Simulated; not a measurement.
# S_O (+1) in a 80-atom cell of In2O3 (R-3c)

How does the lattice of In2O3 (R-3c) respond to S_O at charge +1, and which states lie at the filling edge? The model is a cell of 80 host atoms with 1 O taken out and 1 S put in.

Calculated with an electronic-structure code; plane-wave PAW DFT, r2SCAN; relaxation and single points of a defect supercell at fixed charge in a uniform background.

## 1. The starting structure

The cell holds 80 atoms: 32 In, 47 O and 1 S. Its edges and angles: a = 11.607 Å, b = 11.607 Å, c = 11.607 Å, α = 56.7°, β = 56.7°, γ = 56.7°. It derives from In2O3 (space group R-3c). Nearest the centre at fractional (0.523, 0.375, 0.727): S55 at 0.00 Å, In74 at 2.13 Å, In53 at 2.13 Å, In12 at 2.26 Å, In11 at 2.26 Å, O6 at 2.83 Å, O37 at 2.83 Å, O38 at 2.95 Å. The cell carries charge +1.

Structure file:

```xyz
80
Lattice="5.5087 3.1804 9.7090 -5.5087 3.1804 9.7090 0.0000 -6.3609 9.7090" Properties=species:S:1:pos:R:3 pbc="T T T"
In    0.0000    0.0000    9.3634
In    0.0000    0.0000   12.4819
In    0.0000    0.0000    5.2001
In    0.0000    0.0000    2.0816
O    -1.9374   -0.1753    6.0681
O     0.8169    1.7655    6.0681
O     1.1205   -1.5902    6.0681
O     1.9374    0.1753    8.4954
O    -1.1205    1.5902    8.4954
O    -0.8169   -1.7655    8.4954
In    0.0000   -3.1804   14.2179
In    0.0000   -3.1804   17.3364
In    0.0000   -3.1804   10.0546
In    0.0000   -3.1804    6.9361
O    -1.9374   -3.3557   10.9226
O     0.8169   -1.4149   10.9226
O     1.1205   -4.7707   10.9226
O     1.9374   -3.0052   13.3499
O    -1.1205   -1.5902   13.3499
O    -0.8169   -4.9460   13.3499
In   -2.7543    1.5902   14.2179
In   -2.7543    1.5902   17.3364
In   -2.7543    1.5902   10.0546
In   -2.7543    1.5902    6.9361
O    -4.6918    1.4149   10.9226
O    -1.9374    3.3557   10.9226
O    -1.6338    0.0000   10.9226
O    -0.8169    1.7655   13.3499
O    -3.8749    3.1804   13.3499
O    -3.5713   -0.1753   13.3499
In   -2.7543   -1.5902   19.0724
In   -2.7543   -1.5902   22.1909
In   -2.7543   -1.5902   14.9091
In   -2.7543   -1.5902   11.7906
O    -4.6918   -1.7655   15.7771
O    -1.9374    0.1753   15.7771
O    -1.6338   -3.1804   15.7771
O    -0.8169   -1.4149   18.2044
O    -3.8749    0.0000   18.2044
O    -3.5713   -3.3557   18.2044
In    2.7543    1.5902   14.2179
In    2.7543    1.5902   17.3364
In    2.7543    1.5902   10.0546
In    2.7543    1.5902    6.9361
O     0.8169    1.4149   10.9226
O     3.5713    3.3557   10.9226
O     3.8749    0.0000   10.9226
O     4.6918    1.7655   13.3499
O     1.6338    3.1804   13.3499
O     1.9374   -0.1753   13.3499
In    2.7543   -1.5902   19.0724
In    2.7543   -1.5902   22.1909
In    2.7543   -1.5902   14.9091
In    2.7543   -1.5902   11.7906
S     0.8169   -1.7655   15.7771
O     3.5713    0.1753   15.7771
O     3.8749   -3.1804   15.7771
O     4.6918   -1.4149   18.2044
O     1.6338    0.0000   18.2044
O     1.9374   -3.3557   18.2044
In    0.0000    3.1804   19.0724
In    0.0000    3.1804   22.1909
In    0.0000    3.1804   14.9091
In    0.0000    3.1804   11.7906
O    -1.9374    3.0052   15.7771
O     0.8169    4.9460   15.7771
O     1.1205    1.5902   15.7771
O     1.9374    3.3557   18.2044
O    -1.1205    4.7707   18.2044
O    -0.8169    1.4149   18.2044
In    0.0000    0.0000   23.9269
In    0.0000    0.0000   27.0454
In    0.0000    0.0000   19.7636
In    0.0000    0.0000   16.6451
O    -1.9374   -0.1753   20.6316
O     0.8169    1.7655   20.6316
O     1.1205   -1.5902   20.6316
O     1.9374    0.1753   23.0589
O    -1.1205    1.5902   23.0589
O    -0.8169   -1.7655   23.0589
```

Known beforehand: the electronic dielectric constant, (5.22, 5.22, 4.98), and the static one, (12.14, 12.14, 15.15), computed on the host (DFPT, PBEsol, on the r2SCAN cell), and a cell off the functional's own equilibrium shifts the ionic part.

The cell's shortest repeat is 11.0 Å.

The total moment is held at 1 μB.

## 2. Geometry, r2SCAN

Each atom starts 0.05 Å or so off its site in a random direction: a symmetric start keeps its symmetry, and would miss off-centre moves and Jahn–Teller distortions. Forces are taken at one point at (¼, ¼, ¼). The cell holds 1 electron fewer than the neutral one, with a uniform background that keeps it neutral on the whole. The electron count is odd, so at least one spin is unpaired; this run locks the moment at 1 μB.

File qp1_M1.relax/input.yaml:

```yaml
crystal:
  lattice:
    - [2.75434774, 1.59022343, 4.85449674]
    - [-2.75434774, 1.59022343, 4.85449674]
    - [0.0, -3.1804468, 4.85449676]
  atoms:
    - { symbol: In, position: [0.64293421, 0.64293421, 0.64293421] }
    - { symbol: In, position: [0.85706579, 0.85706579, 0.85706579] }
    - { symbol: In, position: [0.35706579, 0.35706579, 0.35706579] }
    - { symbol: In, position: [0.14293421, 0.14293421, 0.14293421] }
    - { symbol: O, position: [0.04658888, 0.75, 0.45341112] }
    - { symbol: O, position: [0.75, 0.45341112, 0.04658888] }
    - { symbol: O, position: [0.45341112, 0.04658888, 0.75] }
    - { symbol: O, position: [0.95341112, 0.25, 0.54658888] }
    - { symbol: O, position: [0.54658888, 0.95341112, 0.25] }
    - { symbol: O, position: [0.25, 0.54658888, 0.95341112] }
  supercell: [2, 2, 2]
  defects: [{ substitution: { at: 54, symbol: S } }]
total_charge: 1
basis:
  ecutwfc: 500
  xc_grid: 2
hamiltonian:
  xc: r2scan
  pseudopotentials: { kind: paw, paw: { folder: soft_1 } }
kpoints:
  mp_grid: { grid: [1, 1, 1], shift: [0.25, 0.25, 0.25] }
magnetization:
  spin_polarized: true
  initial_magnetization: 1
  spin_locking: { lock_magnetization: hard }
scf:
  occupations: { method: fixed }
  max_iter: 100
output:
  forces: true
  charged_corrections:
    epsilon: [5.22, 5.22, 4.98]
    static_epsilon: [12.14, 12.14, 15.15]
relax:
  f_tol: 0.02
  max_steps: 80
  random_displacement: { amplitude: 0.05, seed: 6868 }
checkpoint:
  write: "../qp1_M1.relax.run"
  compress: false
  write_wavefunctions: true
  write_every: 100000
```

On the command line:

```console
> dft run input.yaml --threads 8 --pin off --max-ram 15073MiB --backend cpu --events-out ev --progress --plain --runs-dir out
```

Numbers of over 12 decimals in the logs are rounded to 6 here.

Log:

```text
[... repeated set-up lines and file paths are left out, and long positions are rounded to six places ...]
Warning: This run holds its total moment fixed (magnetization.spin_locking.lock_magnetization: hard) and mixes its density by anderson or broyden (scf.mixing.algorithm, typed or taken by auto). [...]
Engine: dft, x86_64-unknown-linux-gnu
Pseudopotentials: kind: paw
Pseudopotential: In, paw, valence charge 13, recommended cutoff 500 eV (meta_gga), soft_1/In.paw
Pseudopotential: O, paw, valence charge 6, recommended cutoff 500 eV (meta_gga), soft_1/O.paw
Pseudopotential: S, paw, valence charge 6, recommended cutoff 500 eV (meta_gga), soft_1/S.paw
Functional definition: r2SCAN
  parameter k0 = 0.174
  parameter k1 = 0.065
  parameter a1 = 4.9479
  exchange = r2scan_x(k0 = k0, k1 = k1, a1 = a1)
  correlation = r2scan_c
Crystal: 80 atoms, lattice volume = 1020.616 Å³
Basis set: ecut = 500 eV, 25859 PW (Γ), exchange–correlation on 180×180×180 points (8 copies of the dense FFT grid, shifted against one another)
Bands: 432, of which v1, the nominal top of the filled ones, is band 352 counted from 1 (351 counted from 0)
Symmetry: 1 space group operations
k-points: 1
Non-local potential: In, projectors of the file, l = 0: 2, l = 1: 2, l = 2: 2, l = 3: 1
Non-local potential: O, projectors of the file, l = 0: 2, l = 1: 2, l = 2: 1
Non-local potential: S, projectors of the file, l = 0: 2, l = 1: 2, l = 2: 1
PAW form: soft (Blöchl's): semilocal exchange-correlation on the pseudo side does not see the compensation charge
PAW frozen core: In, regenerated for the run's functional (the file was generated under x = pbe(κ = 0.804, μ = 0.219515), c = pbe(β = 0.066725))
PAW frozen core: O, regenerated for the run's functional (the file was generated under x = pbe(κ = 0.804, μ = 0.219515), c = pbe(β = 0.066725))
PAW frozen core: S, regenerated for the run's functional (the file was generated under x = pbe(κ = 0.804, μ = 0.219515), c = pbe(β = 0.066725))
PAW one-centre angular grid: In, 590 points (default); XC on 160 Gauss nodes
PAW one-centre angular grid: O, 302 points (default); XC on 160 Gauss nodes
PAW one-centre angular grid: S, 302 points (default); XC on 160 Gauss nodes
Initial density: superposition of atomic densities (chi_scale 0.1, normalization cell, long waves kept (reshape's long-wave potential 0.23 eV rms))
Starting moments: Σ|m| = 1 μB on 80 of 80 sites
Initial wavefunctions: pseudopotential atomic-orbital guess
Functional: x = r2scan, c = r2scan; τ floored in thin density (d = 2e-4 eV/Å³)
SCF iter   1: F=—  HF=-207241.741568 eV  |F-HF|=—  |Δ(HF+E_count)|=         —  Δρ=3.82e-2 (↑3.76e-2 ↓3.82e-2)  dr2=4.51e1  dr2_τ=9.35e-1  dr2_m=6.15e-2  M=1.000 μB ∫|m|=1.058 μB  β_m=1.20  ethr=3.10e-3  ⟨swp⟩=5.0  Hψ=2880  notcnv=0  defer=154
preconditioner: auto → Resta (q_TF=auto, 2.564 Å⁻¹)  ε∞=4.0  [insulator: Δε(μ)=0.043 eV  Ē_g=17.731 eV  n_scr=294 (ndim 8)  ℏωp=30.8 eV  f_vac=0.000  ε∞_Penn≈4.0]
spin=Collinear: Resta preconditioning applied to the charge; magnetization (m = ρ↑ − ρ↓) channel mixes plain (no charge-response kernel on spin).
SCF iter   2: F=—  HF=-207237.460697 eV  |F-HF|=—  |Δ(HF+E_count)|=    4.28e0  Δρ=2.65e-2 (↑2.65e-2 ↓2.64e-2)  dr2=2.13e1  dr2_τ=1.19e-1  dr2_m=1.45e-2  M=1.000 μB ∫|m|=1.182 μB  β_m=1.20  ethr=3.10e-3  ⟨swp⟩=3.0  Hψ=1647  notcnv=0  defer=157  κ⁻¹=1.0e0(r=1)
SCF iter   3: F=—  HF=-207234.815010 eV  |F-HF|=—  |Δ(HF+E_count)|=    2.65e0  Δρ=1.10e-2 (↑9.71e-3 ↓1.10e-2)  dr2=2.91e0  dr2_τ=4.04e-2  dr2_m=7.26e-2  M=1.000 μB ∫|m|=1.292 μB  β_m=1.20  ethr=3.03e-3  ⟨swp⟩=3.0  Hψ=1428  notcnv=0  defer=157  κ⁻¹=1.0e-1(r=2)
SCF iter   4: F=—  HF=-207234.555693 eV  |F-HF|=—  |Δ(HF+E_count)|=   2.59e-1  Δρ=5.53e-3 (↑5.34e-3 ↓5.53e-3)  dr2=7.62e-1  dr2_τ=1.59e-2  dr2_m=1.91e-2  M=1.000 μB ∫|m|=1.257 μB  β_m=1.20  ethr=4.14e-4  ⟨swp⟩=2.0  Hψ=1250  notcnv=0  defer=157  κ⁻¹=5.1e-2(r=3)
SCF iter   5: F=—  HF=-207234.593775 eV  |F-HF|=—  |Δ(HF+E_count)|=   3.81e-2  Δρ=3.86e-3 (↑3.17e-3 ↓3.86e-3)  dr2=3.46e-1  dr2_τ=5.59e-3  dr2_m=9.61e-3  M=1.000 μB ∫|m|=1.241 μB  β_m=1.20  ethr=1.08e-4  ⟨swp⟩=2.0  Hψ=1341  notcnv=0  defer=157  κ⁻¹=7.8e-3(r=4)
SCF iter   6: F=—  HF=-207234.624088 eV  |F-HF|=—  |Δ(HF+E_count)|=   3.03e-2  Δρ=2.03e-3 (↑1.97e-3 ↓2.03e-3)  dr2=9.97e-2  dr2_τ=2.22e-3  dr2_m=4.37e-3  M=1.000 μB ∫|m|=1.229 μB  β_m=1.20  ethr=4.92e-5  ⟨swp⟩=2.0  Hψ=1378  notcnv=0  defer=157  κ⁻¹=5.1e-3(r=5)
SCF iter   7: F=—  HF=-207234.655878 eV  |F-HF|=—  |Δ(HF+E_count)|=   3.18e-2  Δρ=1.82e-3 (↑1.02e-3 ↓1.82e-3)  dr2=6.06e-2  dr2_τ=9.41e-4  dr2_m=6.18e-3  M=1.000 μB ∫|m|=1.223 μB  β_m=1.20  ethr=1.42e-5  ⟨swp⟩=2.0  Hψ=1377  notcnv=0  defer=157  κ⁻¹=9.5e-4(r=6)
SCF iter   8: F=—  HF=-207234.662081 eV  |F-HF|=—  |Δ(HF+E_count)|=   6.20e-3  Δρ=7.48e-4 (↑6.64e-4 ↓7.48e-4)  dr2=1.48e-2  dr2_τ=2.18e-4  dr2_m=5.28e-4  M=1.000 μB ∫|m|=1.220 μB  β_m=1.20  ethr=8.62e-6  ⟨swp⟩=2.5  Hψ=1382  notcnv=0  defer=157  κ⁻¹=5.4e-4(r=7)
SCF iter   9: F=—  HF=-207234.666256 eV  |F-HF|=—  |Δ(HF+E_count)|=   4.18e-3  Δρ=5.11e-4 (↑3.89e-4 ↓5.11e-4)  dr2=5.63e-3  dr2_τ=8.80e-5  dr2_m=3.90e-4  M=1.000 μB ∫|m|=1.219 μB  β_m=1.20  ethr=2.10e-6  ⟨swp⟩=2.0  Hψ=1341  notcnv=0  defer=157  κ⁻¹=1.6e-4(r=8)
SCF iter  10: F=—  HF=-207234.668342 eV  |F-HF|=—  |Δ(HF+E_count)|=   2.09e-3  Δρ=2.84e-4 (↑2.41e-4 ↓2.84e-4)  dr2=1.96e-3  dr2_τ=2.69e-5  dr2_m=5.18e-5  M=1.000 μB ∫|m|=1.219 μB  β_m=1.20  ethr=8.01e-7  ⟨swp⟩=2.0  Hψ=1516  notcnv=0  defer=154  κ⁻¹=6.4e-5(r=8)
SCF iter  11: F=—  HF=-207234.668309 eV  |F-HF|=—  |Δ(HF+E_count)|=   3.25e-5  Δρ=1.37e-4 (↑1.15e-4 ↓1.37e-4)  dr2=3.91e-4  dr2_τ=8.33e-6  dr2_m=2.90e-5  M=1.000 μB ∫|m|=1.220 μB  β_m=1.20  ethr=2.78e-7  ⟨swp⟩=2.0  Hψ=1374  notcnv=0  defer=157  κ⁻¹=1.3e-4(r=8)
SCF iter  12: F=—  HF=-207234.668373 eV  |F-HF|=—  |Δ(HF+E_count)|=   6.39e-5  Δρ=6.16e-5 (↑5.89e-5 ↓6.16e-5)  dr2=1.01e-4  dr2_τ=1.75e-6  dr2_m=3.20e-6  M=1.000 μB ∫|m|=1.220 μB  β_m=1.20  ethr=5.56e-8  ⟨swp⟩=2.0  Hψ=1370  notcnv=0  defer=157  κ⁻¹=2.6e-4(r=8)
SCF iter  13: F=—  HF=-207234.668429 eV  |F-HF|=—  |Δ(HF+E_count)|=   5.61e-5  Δρ=4.40e-5 (↑2.98e-5 ↓4.40e-5)  dr2=3.97e-5  dr2_τ=6.57e-7  dr2_m=2.58e-6  M=1.000 μB ∫|m|=1.220 μB  β_m=1.20  ethr=1.44e-8  ⟨swp⟩=2.0  Hψ=1381  notcnv=0  defer=157  κ⁻¹=5.3e-5(r=8)
SCF iter  14: F=—  HF=-207234.668442 eV  |F-HF|=—  |Δ(HF+E_count)|=   1.32e-5  Δρ=1.98e-5 (↑1.86e-5 ↓1.98e-5)  dr2=9.46e-6  dr2_τ=1.77e-7  dr2_m=3.91e-7  M=1.000 μB ∫|m|=1.220 μB  β_m=1.20  ethr=1.42e-9  ⟨swp⟩=3.0  Hψ=2762  notcnv=0  κ⁻¹=5.4e-5(r=8)
[...]
SCF iter   3: F=—  HF=-207238.545920 eV  |F-HF|=—  |Δ(HF+E_count)|=   1.13e-5  Δρ=3.95e-5 (↑3.94e-5 ↓3.95e-5)  dr2=3.48e-5  dr2_τ=6.00e-7  dr2_m=2.12e-8  M=1.000 μB ∫|m|=1.198 μB  β_m=1.20  ethr=1.79e-8  ⟨swp⟩=2.0  Hψ=1036  notcnv=0  defer=150  κ⁻¹=5.9e-2(r=2)
SCF iter   4: F=—  HF=-207238.547442 eV  |F-HF|=—  |Δ(HF+E_count)|=   1.52e-3  Δρ=1.32e-5 (↑1.32e-5 ↓1.31e-5)  dr2=6.63e-6  dr2_τ=8.30e-8  dr2_m=2.70e-8  M=1.000 μB ∫|m|=1.198 μB  β_m=1.20  ethr=4.95e-9  ⟨swp⟩=2.0  Hψ=1209  notcnv=0  defer=150  κ⁻¹=3.1e-3(r=3)
SCF iter   5: F=—  HF=-207238.547445 eV  |F-HF|=—  |Δ(HF+E_count)|=   2.75e-6  Δρ=7.17e-6 (↑6.97e-6 ↓7.17e-6)  dr2=2.47e-6  dr2_τ=2.40e-8  dr2_m=8.19e-9  M=1.000 μB ∫|m|=1.198 μB  β_m=1.20  ethr=9.42e-10  ⟨swp⟩=2.0  Hψ=1362  notcnv=0  defer=150  κ⁻¹=8.3e-4(r=4)
SCF iter   6: F=—  HF=-207238.547446 eV  |F-HF|=—  |Δ(HF+E_count)|=   5.91e-7  Δρ=3.57e-6 (↑3.57e-6 ↓3.46e-6)  dr2=7.23e-7  dr2_τ=5.69e-9  dr2_m=1.83e-9  M=1.000 μB ∫|m|=1.198 μB  β_m=1.20  ethr=3.51e-10  ⟨swp⟩=2.0  Hψ=1323  notcnv=0  defer=150  κ⁻¹=4.1e-4(r=5)
SCF iter   7: F=—  HF=-207238.547446 eV  |F-HF|=—  |Δ(HF+E_count)|=   5.70e-8  Δρ=1.28e-6 (↑1.25e-6 ↓1.28e-6)  dr2=4.35e-8  dr2_τ=8.02e-10  dr2_m=2.26e-9  M=1.000 μB ∫|m|=1.198 μB  β_m=1.20  ethr=1.42e-11  ⟨swp⟩=2.0  Hψ=2960  notcnv=0  κ⁻¹=4.7e-5(r=6)
SCF iter   8: F=-207238.547446 eV  HF=-207238.547446 eV  |F-HF|=4.21e-8  |Δ(HF+E_count)|=   4.41e-8  Δρ=8.38e-7 (↑8.04e-7 ↓8.38e-7)  dr2=1.63e-8  dr2_τ=3.26e-10  dr2_m=4.64e-10  M=1.000 μB ∫|m|=1.198 μB  ethr=6.19e-12  ⟨swp⟩=3.0  Hψ=2184  notcnv=0
SCF 12 converged in 8 iterations: F = -207238.547446 eV  dr2 = 1.63e-8
relax step  12: F+E_penalty+E_count = -207238.54744579 eV  Δ(F+E_penalty+E_count) = -4.112e-4 eV  max|allowed force component| = 1.380e-2 eV/Å  Δτ_max = 0.0028 Å  (8 SCF iters, accepted)
NSCF: frozen V_eff on 1 k-points
the band table was solved once a step of the walk had ended and its energy, with any forces and stress, was formed, with the checks that follow a solve (3392 applications of the Hamiltonian). They found nothing against the state; [...]
iter 1 solved again at ethr=2.32e-12 eV; its pass at ethr=3.10e-3 eV (dr2=1.63e-8 eV) is discarded
SCF iter   1: F=—  HF=-207238.547446 eV  |F-HF|=—  |Δ(HF+E_count)|=         —  Δρ=8.38e-7 (↑8.04e-7 ↓8.38e-7)  dr2=1.63e-8  dr2_τ=3.26e-10  dr2_m=4.69e-10  M=1.000 μB ∫|m|=1.198 μB  β_m=1.20  ethr=2.32e-12  ⟨swp⟩=2.0  Hψ=2984  notcnv=0
SCF iter   2: F=-207238.547446 eV  HF=-207238.547446 eV  |F-HF|=2.14e-8  |Δ(HF+E_count)|=   2.38e-8  Δρ=6.57e-7 (↑5.99e-7 ↓6.57e-7)  dr2=1.08e-8  dr2_τ=1.55e-10  dr2_m=1.24e-10  M=1.000 μB ∫|m|=1.198 μB  ethr=2.32e-12  ⟨swp⟩=3.0  Hψ=1897  notcnv=0
SCF 13 converged in 2 iterations: F = -207238.547446 eV  dr2 = 1.08e-8
NSCF: frozen V_eff on 1 k-points
the band table was solved once a step of the walk had ended and its energy, with any forces and stress, was formed, with the checks that follow a solve (2381 applications of the Hamiltonian). They found nothing against the state; [...]
SCF converged after 2 iterations
Stability not checked: this state was not tested for a lower state beside it, because the mixer in use, unlike msr1, does not test its closes by its own steps (another_mixer; see scf.mixing.algorithm and scf.lower_state_search)
Magnetization: 1.0000 μB (352.0000 up, 351.0000 down)
Absolute magnetization: 1.2021 μB (∫|ρ↑−ρ↓|, with the PAW one-centre terms)
Spin contamination: 0.0053 ħ² per cell (⟨S²⟩ above its minimum at these occupations)
Per-site moments (μB) at R_I (Å): [(4.9122515039057696e-5, 0.874031), (-0.000564759, 0.875837), (0.000610146, 0.868135), [... 77 left out ...]
Free energy (F): -207238.547446 eV
Harris-Foulkes:  -207238.547446 eV  (|F-HF|=2.14e-8)
Internal energy: -207238.547446 eV  (E = F + TS)
E sigma→0 (E₀):  -207238.547446 eV
Fermi energy:    8.844222 (↑ 8.750969, ↓ 8.844222) eV
--- Per-component energies (eV) ---
  E_band       = -132.316257
  E_kinetic    = 15144.334265
  E_local      = -45059.941918  (includes V_loc(G=0)·N_el)
  E_nonlocal   = 13042.840607
  E_hartree    = 17804.889405
  E_xc         = -7570.981153
  E_vxc        = -7826.836388  (∫ρ·V_xc dr)
  E_paw        = -144070.547047  (= ΣΔE_a)
  E_vpaw       = -11545.183488  (= ΣTr[D̂ρ^β])
  E_aug_tail   = 0.009149  (compensation charges beyond the density's cutoff)
  E_vtau       = 502.683401  (kinetic-family band-sum trace: ∫τ·v_τ [+ j·A + Jᵃ·Aᵃ] dr)
  E_ewald      = -56558.437342
  E_core_change = 29.286587  (= ΣΔE_core)
  E_smearing   = -0.000000  (= −TS)
  E_closure    = 0.000000  (closes the sum)
  E_deformation_potential = 17.812051  (in the stress; not in F)
  Σ components = -207238.547446   (vs F -207238.547446, Δ=0.00e0)
--- Forces (eV/Å), atoms counted from 1 ---
  atom   1  In     0.00058854    -0.00227601     0.00144195
  atom   2  In     0.00620475    -0.00315700     0.00061046
  [... 3 atoms left out ...]
  atom   6  O      0.00037638    -0.00095561    -0.00010614
  [... 4 atoms left out ...]
  atom  11  In    -0.00064191    -0.00417733    -0.00199533
  atom  12  In    -0.00446700    -0.00017600    -0.00153090
  [... 5 atoms left out ...]
  atom  18  O     -0.00001700    -0.00308464     0.00327407
  [... 18 atoms left out ...]
  atom  37  O      0.00002814     0.00098027     0.00172659
  atom  38  O     -0.00355794     0.00031844     0.00046709
  [... 14 atoms left out ...]
  atom  53  In    -0.00282319     0.00467419    -0.01383251
  [... 1 atom left out ...]
  atom  55  S     -0.00388535    -0.00071184     0.00470791
  [... 3 atoms left out ...]
  atom  59  O      0.00105833     0.00024024     0.00020840
  [... 14 atoms left out ...]
  atom  74  In     0.00431101     0.00063015     0.00401433
  [... 6 atoms left out ...]
  max |Σ_I F_I| component: 9.51e-4 eV/Å
--- Charged-cell corrections in eV (Makov–Payne, q = +1.000 e, ε = [12.140, 12.140, 15.150]) ---
  F (periodic)     = -207238.547446  (uncorrected; the corrections below are reported, never added to it)
  E_corr1          = +0.158000  (monopole, q²α_M/2ε̄L, of the cell on which ε is isotropic)
  F Makov-Payne    = -207238.389446  (F + E_corr1; no measured alignment; for a localised charge, not one spread in a band: unchecked)
  no potential alignment in this run, which stands beside a crystal: run the host's input off dft write-host-input, and read the two finished runs by dft place-levels (neither reads a slab, a wire or a sheet, whose cell leaves a vacuum)
--- Band table (eV) ---
  k-point 0 ↑: bands = ["-9.8928", "-9.6503", "-9.5961", "-9.5567", [... 424 left out ...] "19.7613", "19.8719", "19.9188", "19.9753"]
  k-point 0 ↓: bands = ["-9.8736", "-9.6287", "-9.5835", "-9.5419", [... 424 left out ...] "19.7794", "19.8948", "19.9414", "19.9988"]
--- Relaxed structure (12 steps of the walk, 9 accepted, 0 SCFs on fresh bases) ---
  F+E_penalty+E_count = -207238.54744579 eV   max|allowed force component| = 1.380e-2 eV/Å
  atoms:
    - { symbol: In, position: [0.320359, 0.322728, 0.324671] }
    - { symbol: In, position: [0.428045, 0.428075, 0.430116] }
    [... 3 atoms left out ...]
    - { symbol: O, position: [0.373304, 0.227883, 0.021213] }
    [... 4 atoms left out ...]
    - { symbol: In, position: [0.309863, 0.309931, 0.828442] }
    - { symbol: In, position: [0.419032, 0.435273, 0.937265] }
    [... 5 atoms left out ...]
    - { symbol: O, position: [0.478138, 0.117547, 0.773959] }
    [... 18 atoms left out ...]
    - { symbol: O, position: [0.225514, 0.520466, 0.878525] }
    - { symbol: O, position: [0.477924, 0.625612, 0.772388] }
    [... 14 atoms left out ...]
    - { symbol: In, position: [0.706337, 0.143665, 0.674886] }
    [... 1 atom left out ...]
    - { symbol: S, position: [0.535016, 0.376923, 0.699137] }
    [... 3 atoms left out ...]
    - { symbol: O, position: [0.777618, 0.485093, 0.618804] }
    [... 14 atoms left out ...]
    - { symbol: In, position: [0.580975, 0.603548, 0.547186] }
    [... 6 atoms left out ...]
```

Run time: 11 min. Hardware: 8 threads of AMD EPYC 7R32 (Zen 2), shared host; peak memory 6.8 GiB.

Relaxation path:

```tsv
step	energy less that of the first step (eV)	largest force component (eV/Å)
1	0.0000	7.3501
2	-2.9069	1.9108
3	-3.8013	0.2641
4	-3.7927	0.4531
5	-3.8374	0.1251
6	-3.8491	0.1689
7	-3.8434	0.2132
8	-3.8697	0.1014
9	-3.8644	0.1575
10	-3.8784	0.0332
11	-3.8786	0.0316
12	-3.8790	0.0138
```

Relaxation steps 4, 7, 9 were tried and not accepted.

The atoms that moved most (Å, from the sites as typed, ahead of the random displacement, the mean shift of all atoms taken out):

```tsv
atom	dx	dy	dz	length
In74	-0.130	0.286	0.170	0.357
In53	0.340	0.000	-0.102	0.355
S55	0.049	0.218	-0.133	0.260
In11	-0.006	-0.119	-0.155	0.196
O70	-0.129	0.066	0.129	0.194
O79	0.107	-0.077	-0.098	0.164
In12	-0.095	-0.065	0.060	0.130
In71	0.103	-0.066	-0.018	0.124
```

The largest force component ends at 0.0138 eV/Å, within the tolerance of 0.02 eV/Å. The energy fell by 3.88 eV, counted from the randomly displaced start.

Neighbours of S55 at the end:

```tsv
atom	distance (Å)
In53	2.381
In74	2.392
In11	2.515
In12	2.622
O50	2.871
O18	2.989
O37	3.005
O6	3.040
O19	3.047
O38	3.077
```

[end of part 1 of 2]

[Logs are printed without paths, hosts, clocks, repeated set-up lines and the standing remarks that a program may print on its own settings, such as how far it seeks lower states.]

[Hosts, paths, dates, database ids (printed as entryN), source tags and the programs' standing remarks are cut or masked in the printed files.]

[A defect's name tells the site on which it was built; relaxed atoms can leave that site.]

[For some hosts the program warned that the k-mesh of the response run may be too coarse for force constants and the static dielectric constant; such warnings are not shown here.]
